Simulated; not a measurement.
**Mg (P6_3/mmc): phonon-mediated transition temperature**

Wanted: λ, ω_log and Tc of Mg (P6_3/mmc). The cell shown first is a relaxed one, from steps not shown here.

Calculated with an electronic-structure code; DFT PBE, scalar-relativistic, plane waves, PseudoDojo norm-conserving pseudopotentials, in the first sound run; inputs show where later runs differ.

### 1. The cell after earlier relaxation steps

Symmetry: P6_3/mmc, No. 194, hexagonal system. The conventional cell has a = 3.208 Å, b = 3.208 Å, c = 5.152 Å, α = 90.00°, β = 90.00°, γ = 120.00°. Mg has 12 Mg at 3.17 to 3.21 Å nearest.

### 2. Resistivity: PseudoDojo files

The run that gives the couplings also evaluates McMillan's and Allen and Dynes's formulas and, where asked, the Eliashberg equations, over a range of μ*.

Input file input.yaml:

```yaml
crystal:
  lattice:
    - [3.2084109614, 0.0, 0.0]
    - [-1.6042054807, 2.7785653984, 0.0]
    - [0.0, 0.0, 5.1524366256]
  atoms:
    - { symbol: Mg, position: [0.3333333333, 0.6666666667, 0.25] }
    - { symbol: Mg, position: [0.6666666667, 0.3333333333, 0.75] }
kpoints:
  mp_grid: { grid: [9, 9, 4] }
hamiltonian:
  xc: pbe
  pseudopotentials: { kind: nc, accuracy: standard }
scf:
  occupations: { method: methfessel_paxton, width: 0.2 }
output:
  eigenvalues: true
phonons:
  method: dfpt
  qmesh: [3, 3, 1]
  temperatures: { t_max: 1000, t_step: 50 }
  qpath:
    path:
      - [[0.0, 0.0, 0.0], [0.5, 0.0, 0.0], [0.33333333, 0.33333333, 0.0], [0.0, 0.0, 0.0], [0.0, 0.0, 0.5], [0.5, 0.0, 0.5], [0.33333333, 0.33333333, 0.5], [0.0, 0.0, 0.5]]
      - [[0.5, 0.0, 0.5], [0.5, 0.0, 0.0]]
      - [[0.33333333, 0.33333333, 0.5], [0.33333333, 0.33333333, 0.0]]
    npoints: 10
  electrical_resistivity:
    mesh: [12, 12, 8]
    temperatures: [20.0, 50.0, 80.0, 100.0, 150.0, 200.0, 273.0, 300.0, 400.0, 500.0, 600.0, 800.0]
  superconductivity: { mesh: [12, 12, 8], eliashberg_equations: false }
```

On the command line:

```bash
$ dft run input.yaml --threads 4 --pin off --max-ram 10240MiB --backend cpu --events-out ev --progress --plain --runs-dir out
```

Numbers of over 12 decimals in the logs are rounded to 6 here.

The program printed:

```text
Engine: dft, aarch64-unknown-linux-gnu
Pseudopotentials: kind: nc
Pseudopotential: Mg, nc, valence charge 10, recommended cutoff 1142.878222 eV (normal), Mg.nc.paw (PseudoDojo's, or run here from an input of PseudoDojo's; its table is named by hamiltonian.pseudopotentials.accuracy)
Functional definition: PBE
  parameter kappa = 0.804
  parameter beta = 0.066725
  exchange = pbe_x(kappa = kappa, mu = beta*pi^2/3)
  correlation = pbe_c(beta = beta)
Crystal: 2 atoms, lattice volume = 45.933 Å³
Basis set: ecut = 1142.878222 eV, 4031 PW (Γ), exchange–correlation on 72×72×120 points (8 copies of the dense FFT grid, shifted against one another)
Bands: 14, of which v1, the nominal top of the filled ones, is band 10 counted from 1 (9 counted from 0)
Symmetry: 24 space group operations
k-points: 36 of 324
Non-local potential: Mg, projectors of the file, l = 0: 2, l = 1: 2
Initial density: superposition of atomic densities (chi_scale 0.1, normalization cell)
Initial wavefunctions: pseudopotential atomic-orbital guess
Functional: x = pbe(κ = 0.804, μ = 0.219515), c = pbe(β = 0.066725)
SCF iter   1: F=—  HF=-3232.521219 eV  |F-HF|=—  |Δ(HF+E_count)|=         —  Δρ=1.44e-2  dr2=1.01e-1  ethr=3.10e-3  ⟨swp⟩=5.7  Hψ=2899  notcnv=0
preconditioner: auto → none  [metal: Δε(μ)=0.113 eV  Ē_g=6.933 eV  σ=0.200 eV  W_gap=0.42  n_scr=8 (ndim 8)  ℏωp=11.0 eV  f_vac=0.000  D(μ)=0.89/eV (n_scr^D=2)  sad-step TF]
SCF iter   2: F=—  HF=-3232.517254 eV  |F-HF|=—  |Δ(HF+E_count)|=   3.96e-3  S|Δr|=    0.00e0  Δρ=9.82e-3  dr2=5.16e-2  ethr=5.04e-4  ⟨swp⟩=1.0  Hψ=792  notcnv=0
SCF iter   3: F=—  HF=-3232.507987 eV  |F-HF|=—  |Δ(HF+E_count)|=   9.27e-3  S|Δr|=    0.00e0  Δρ=1.85e-3  dr2=2.17e-3  ethr=2.58e-4  ⟨swp⟩=1.0  Hψ=503  notcnv=0
SCF iter   4: F=—  HF=-3232.507439 eV  |F-HF|=—  |Δ(HF+E_count)|=   5.47e-4  S|Δr|=    0.00e0  Δρ=4.05e-4  dr2=1.67e-5  ethr=1.09e-5  ⟨swp⟩=2.7  Hψ=769  notcnv=0
SCF iter   5: F=—  HF=-3232.507442 eV  |F-HF|=—  |Δ(HF+E_count)|=   2.22e-6  S|Δr|=    0.00e0  Δρ=4.89e-5  dr2=2.62e-7  ethr=8.33e-8  ⟨swp⟩=2.2  Hψ=814  notcnv=0
SCF iter   6: F=—  HF=-3232.507521 eV  |F-HF|=—  |Δ(HF+E_count)|=   7.90e-5  S|Δr|=    0.00e0  Δρ=3.32e-6  dr2=1.74e-9  ethr=1.31e-9  ⟨swp⟩=2.0  Hψ=850  notcnv=0
SCF iter   7: F=-3232.507521 eV  HF=-3232.507521 eV  |F-HF|=0.00e0  |Δ(HF+E_count)|=  2.26e-10  S|Δr|=    0.00e0  Δρ=1.04e-7  dr2=1.83e-12  ethr=1.00e-12  ⟨swp⟩=5.9  Hψ=2972  notcnv=0
SCF 1 converged in 7 iterations: F = -3232.507521 eV  dr2 = 1.83e-12
NSCF: frozen V_eff on 36 k-points
NSCF: frozen V_eff on 75 k-points
DFPT response loops at q = (0, 0, 0) (fractional): preconditioner auto → Kerker (q_TF=auto, 2.375 Å⁻¹) (partly filled bands, converged f_vac=0.000); β = 1.00, the filter's whole step (`scf.mixing.beta` (0.50) is not read by the response loops under this deck's `scf.mixing.preconditioner`; to damp them name `kerker` or `kerker_dos`, under which they read `scf.mixing.beta`, and type it under 1.00, their step now; both keys bind the ground state too); Broyden in place of MSR1
NSCF: frozen V_eff on 270 k-points
DFPT response loops at q = (0, 0.333333, 0) (fractional): mixed as the last ones told, above
NSCF: frozen V_eff on 270 k-points
DFPT response loops at q = (0.333333, 0.333333, 0) (fractional): mixed as the last ones told, above
SCF iter   1: F=—  HF=-3232.521219 eV  |F-HF|=—  |Δ(HF+E_count)|=         —  Δρ=1.44e-2  dr2=1.01e-1  ethr=3.10e-3  ⟨swp⟩=5.7  Hψ=2899  notcnv=0
SCF iter   2: F=—  HF=-3232.517254 eV  |F-HF|=—  |Δ(HF+E_count)|=   3.96e-3  S|Δr|=    0.00e0  Δρ=9.82e-3  dr2=5.16e-2  ethr=5.04e-4  ⟨swp⟩=1.0  Hψ=792  notcnv=0
SCF iter   3: F=—  HF=-3232.507987 eV  |F-HF|=—  |Δ(HF+E_count)|=   9.27e-3  S|Δr|=    0.00e0  Δρ=1.85e-3  dr2=2.17e-3  ethr=2.58e-4  ⟨swp⟩=1.0  Hψ=503  notcnv=0
SCF iter   4: F=—  HF=-3232.507439 eV  |F-HF|=—  |Δ(HF+E_count)|=   5.47e-4  S|Δr|=    0.00e0  Δρ=4.05e-4  dr2=1.67e-5  ethr=1.09e-5  ⟨swp⟩=2.7  Hψ=769  notcnv=0
SCF iter   5: F=—  HF=-3232.507442 eV  |F-HF|=—  |Δ(HF+E_count)|=   2.22e-6  S|Δr|=    0.00e0  Δρ=4.89e-5  dr2=2.62e-7  ethr=8.33e-8  ⟨swp⟩=2.2  Hψ=814  notcnv=0
SCF iter   6: F=—  HF=-3232.507521 eV  |F-HF|=—  |Δ(HF+E_count)|=   7.90e-5  S|Δr|=    0.00e0  Δρ=3.32e-6  dr2=1.74e-9  ethr=1.31e-9  ⟨swp⟩=2.0  Hψ=850  notcnv=0
SCF iter   7: F=-3232.507521 eV  HF=-3232.507521 eV  |F-HF|=9.09e-13  |Δ(HF+E_count)|=  2.26e-10  S|Δr|=    0.00e0  Δρ=1.05e-7  dr2=1.84e-12  ethr=1.00e-12  ⟨swp⟩=2.4  Hψ=1820  notcnv=0
SCF 2 converged in 7 iterations: F = -3232.507521 eV  dr2 = 1.84e-12
NSCF: frozen V_eff on 95 k-points
SCF converged after 7 iterations
Stability not checked: this state was not tested for a lower state beside it, because cold or Methfessel-Paxton smearing, or corrected tetrahedra, fill the levels in a way that the test cannot read (fill_not_monotonic; see scf.lower_state_search)
Free energy (F): -3232.507521 eV
Harris-Foulkes:  -3232.507521 eV  (|F-HF|=0.00e0)
Internal energy: -3232.508112 eV  (E = F + TS)
E sigma→0 (E₀):  -3232.507668 eV
Entropy (-TS):   0.000591 eV (0.296 meV/atom)
Fermi energy:    5.504849 eV
--- Per-component energies (eV) ---
  E_band       = -716.827359
  E_kinetic    = 1846.272127
  E_local      = -3384.085535  (includes V_loc(G=0)·N_el)
  E_nonlocal   = -982.040243
  E_hartree    = 1181.316018
  E_xc         = -430.929666
  E_vxc        = -559.605702  (∫ρ·V_xc dr)
  E_ewald      = -1463.040813
  E_smearing   = 0.000591  (= −TS)
  E_closure    = -0.000000  (closes the sum)
  Σ components = -3232.507521   (vs F -3232.507521, Δ=0.00e0)
--- Band table (eV; the first three rows and the last of 36) ---
  k-point 0: bands = [... 6 lower, -37.1953, -37.1953, -1.3355, 3.9730, 4.4607, 16.4769, 16.4769, 16.5295]
  k-point 1: bands = [... 6 lower, -37.1960, -37.1960, -0.9797, 1.8148, 7.2346, 14.8413, 16.7593, 16.7593]
  k-point 2: bands = [... 6 lower, -37.1978, -37.1978, 0.0789, 0.0789, 10.8106, 10.8106, 17.2545, 17.2545]
  k-point 35: bands = [... 6 lower, -37.2031, -37.2031, 5.7735, 5.7735, 6.2667, 6.2667, 7.1083, 7.1083]
--- Phonons (Γ-DFPT): 2 representative perturbations + reference (Σ response iterations 8) ---
  ASR residual: 1.636e-2 → 0.000e0 eV/Å²; symmetrization residual: 1.954e-14 eV/Å²
  ASR residual per site (eV/Å²): 1.64e-2 1.64e-2
  Γ frequencies (cm⁻¹): 0.00 0.00 0.00 127.03 127.03 265.05
--- Phonons (arbitrary-q DFPT): 3 irreducible q on the 3×3×1 mesh ---
  q = [0.0000, 0.0000, 0.0000] (star 1, of the zone-centre solve; hermiticity 1.13e-15, symmetrization 5.66e-15): -0.00 -0.00 -0.00 127.03 127.03 265.05
[...]
273.00      4.3967e0              no      4.3682e0      4.3682e0      4.4537e0        4.4212e0          5.3417e0
    300.00      4.8874e0              no      4.8563e0      4.8563e0      4.9494e0        4.9105e0          5.9424e0
    400.00      6.6654e0              no      6.6248e0      6.6248e0      6.7467e0        6.6903e0          8.1180e0
    500.00      8.4052e0              no      8.3537e0      8.3537e0      8.5080e0        8.4372e0          1.0247e1
    600.00      1.0120e1              no      1.0055e1      1.0055e1      1.0249e1        1.0161e1          1.2347e1
    800.00      1.3483e1              no      1.3383e1      1.3383e1      1.3681e1        1.3545e1          1.6478e1
  mean free path at 20 K (of a tensor a third of its trace): 38610 nm by what each carries, 24473 by the Fermi surface alone
  mean free path at 50 K (of a tensor a third of its trace): 819 nm by what each carries, 679 by the Fermi surface alone
  Hall coefficient in a weak field at 50 K (a third of the trace): -9.821e-11 m³/C (as a tensor it moves by 10.9 % between the two finest meshes); by each state's relaxation time: -9.932e-11 m³/C; by a constant relaxation time: -6.598e-11 m³/C
  mean free path at 80 K (of a tensor a third of its trace): 204 nm by what each carries, 178 by the Fermi surface alone
  Hall coefficient in a weak field at 80 K (a third of the trace): -1.023e-10 m³/C (as a tensor it moves by 20.2 % between the two finest meshes); by each state's relaxation time: -1.004e-10 m³/C; by a constant relaxation time: -6.529e-11 m³/C
  mean free path at 100 K (of a tensor a third of its trace): 123 nm by what each carries, 109 by the Fermi surface alone
  Hall coefficient in a weak field at 100 K (a third of the trace): -1.013e-10 m³/C (as a tensor it moves by 22.8 % between the two finest meshes); by each state's relaxation time: -9.969e-11 m³/C; by a constant relaxation time: -6.470e-11 m³/C
  mean free path at 150 K (of a tensor a third of its trace): 60.4 nm by what each carries, 54.7 by the Fermi surface alone
  Hall coefficient in a weak field at 150 K (a third of the trace): -9.824e-11 m³/C (as a tensor it moves by 24.1 % between the two finest meshes); by each state's relaxation time: -9.642e-11 m³/C; by a constant relaxation time: -6.290e-11 m³/C
  mean free path at 200 K (of a tensor a third of its trace): 40.5 nm by what each carries, 37.0 by the Fermi surface alone
  Hall coefficient in a weak field at 200 K (a third of the trace): -9.565e-11 m³/C (as a tensor it moves by 24.5 % between the two finest meshes); by each state's relaxation time: -9.377e-11 m³/C; by a constant relaxation time: -6.127e-11 m³/C
  mean free path at 273 K (of a tensor a third of its trace): 27.8 nm by what each carries, 25.5 by the Fermi surface alone
  Hall coefficient in a weak field at 273 K (a third of the trace): -9.331e-11 m³/C (as a tensor it moves by 25.4 % between the two finest meshes); by each state's relaxation time: -9.146e-11 m³/C; by a constant relaxation time: -5.979e-11 m³/C
  mean free path at 300 K (of a tensor a third of its trace): 25.0 nm by what each carries, 22.9 by the Fermi surface alone
  Hall coefficient in a weak field at 300 K (a third of the trace): -9.281e-11 m³/C (as a tensor it moves by 25.6 % between the two finest meshes); by each state's relaxation time: -9.098e-11 m³/C; by a constant relaxation time: -5.950e-11 m³/C
  mean free path at 400 K (of a tensor a third of its trace): 18.3 nm by what each carries, 16.8 by the Fermi surface alone
  Hall coefficient in a weak field at 400 K (a third of the trace): -9.204e-11 m³/C (as a tensor it moves by 26.0 % between the two finest meshes); by each state's relaxation time: -9.028e-11 m³/C; by a constant relaxation time: -5.923e-11 m³/C
  mean free path at 500 K (of a tensor a third of its trace): 14.5 nm by what each carries, 13.3 by the Fermi surface alone
  Hall coefficient in a weak field at 500 K (a third of the trace): -9.219e-11 m³/C (as a tensor it moves by 25.7 % between the two finest meshes); by each state's relaxation time: -9.051e-11 m³/C; by a constant relaxation time: -5.972e-11 m³/C
  mean free path at 600 K (of a tensor a third of its trace): 12.0 nm by what each carries, 11.1 by the Fermi surface alone
  Hall coefficient in a weak field at 600 K (a third of the trace): -9.273e-11 m³/C (as a tensor it moves by 25.0 % between the two finest meshes); by each state's relaxation time: -9.114e-11 m³/C; by a constant relaxation time: -6.056e-11 m³/C
  mean free path at 800 K (of a tensor a third of its trace): 8.91 nm by what each carries, 8.32 by the Fermi surface alone
  Hall coefficient in a weak field at 800 K (a third of the trace): -9.408e-11 m³/C (as a tensor it moves by 23.3 % between the two finest meshes); by each state's relaxation time: -9.271e-11 m³/C; by a constant relaxation time: -6.261e-11 m³/C
  the resistivity times a path that all electrons share, by the Fermi surface of the deck's mesh alone (a third of the trace): 1.122e-15 Ω·m²
  not converged in the mesh (λ; λ_tr; the resistivity at 20 K by 52.72 %; the resistivity at 50 K by 95.40 %; the resistivity at 80 K by 120.79 %; the resistivity at 100 K by 126.69 %; the resistivity at 150 K by 129.86 %; the resistivity at 200 K by 128.67 %; the resistivity at 273 K by 125.47 %; the resistivity at 300 K by 124.17 %; the resistivity at 400 K by 119.56 %; the resistivity at 500 K by 115.52 %; the res [...]
  vibrations of 9 cells: unjudged by the run; compare a larger repeat
  the changes of the potential over all sites missed a rigid shift's by 0.00 % (the site terms' by 0.00 %)
  between the force constants' wavevectors the phonons are obtained by Fourier interpolation alone: along a vector of fewer than three repeats the shortest translation of the supercell is 5.152 Å, and under 7.933 Å the phonon self-energy is left out by default: enlarge phonons.supercell (under dfpt, phonons.qmesh)
--- Superconductivity: potentials and phonons of a 3×3×1 supercell ---
  pairing by harmonic phonons, in the closed forms alone; spin fluctuations are left out, and so is spin–orbit coupling
           mesh         λ    ħω_log (meV)  μ* declared at (meV)
        12×12×8    0.2567          19.611               21.699
          6×6×4    0.2335          20.845               22.233
  λ by the species' shares of the modes' patterns: Mg 0.2567
  transition temperature on the deck's mesh (K), isotropic and anisotropic, restricted to the Fermi surface (FSR) and over the full bandwidth (FBW), and the last with the density of states resolved in a narrower window:
        μ*   McMillan   Allen–Dynes      iso. FSR      iso. FBW    aniso. FSR    aniso. FBW  narrow window
      0.08      0.066         0.066             -             -             -             -              -
      0.10      0.018         0.018             -             -             -             -              -
      0.12      0.003         0.003             -             -             -             -              -
      0.13      0.001         0.001             -             -             -             -              -
      0.14      0.000         0.000             -             -             -             -              -
      0.16      0.000         0.000             -             -             -             -              -
      0.20      0.000         0.000             -             -             -             -              -
  not judged without the Eliashberg equations: between neighbouring meshes, the two finest first, λ moves by 9.04 %
  vibrations of 9 cells: unjudged by the run; compare a larger repeat
  the changes of the potential over all sites missed a rigid shift's by 0.00 % (the site terms' by 0.00 %)
  between the force constants' wavevectors the phonons are obtained by Fourier interpolation alone: along a vector of fewer than three repeats the shortest translation of the supercell is 5.152 Å, and under 7.933 Å the phonon self-energy is left out by default: enlarge phonons.supercell (under dfpt, phonons.qmesh)
```

It took 99 s on 4 threads of Arm Neoverse V2, shared host; peak memory 1.3 GiB.

The column dr2 measures how far the density is from self-consistency, as an energy; F and HF (Harris–Foulkes) agree once it is small.

Numbers from this step:

- volume per atom: 22.97 Å³
- metallic on mesh: yes
- gap on the k-mesh: 0 eV
- zero point energy: 0.06204 eV/cell
- share of imaginary modes in the plain interpolation between solved wavevectors: 0
- highest frequency, solved or plainly interpolated: 265.1 cm⁻¹
- Debye temperature (second moment): 319 K
- resistivity at 300 K: 4.887 μΩ cm, mean of the axes
- coupling constant λ: 0.2567
- density of states at the Fermi level: 0.3954 states/eV a spin and cell
- log mean phonon energy ħω_log: 19.61 meV
- transport coupling constant λ_tr: 0.2113, 0.2113, 0.2129 (xx, yy, zz)
- Drude plasma energy: 7.013, 7.013, 6.973 eV (xx, yy, zz)
- resistivity times mean free path: 10.8, 10.8, 12.07 × 10⁻¹⁶ Ω m² (xx, yy, zz)
- second-moment phonon energy ħω₂: 21.70 meV
- coupling λ by branch: 0.0273, 0.0393, 0.0415, 0.0413, 0.0503, 0.0571 (branches by rank of frequency)

An empty cell: under 1 mK by a formula, or no transition down to the floor of the Eliashberg search. Transition temperatures:

```tsv
μ*	McMillan Tc (K)	Allen–Dynes Tc (K)
0.08	0.0656	0.0661
0.1	0.0176	0.0178
0.12	0.00283	0.00285
0.13	-	-
0.14	-	-
0.16	-	-
0.2	-	-
```

(Continued in part 2 of 2.)

[Logs are printed without paths, hosts, clocks, repeated set-up lines and the standing remarks that a program may print on its own settings, such as how far it seeks lower states.]

[Hosts, paths, dates, database ids (printed as entryN), source tags and the programs' standing remarks are cut or masked in the printed files.]
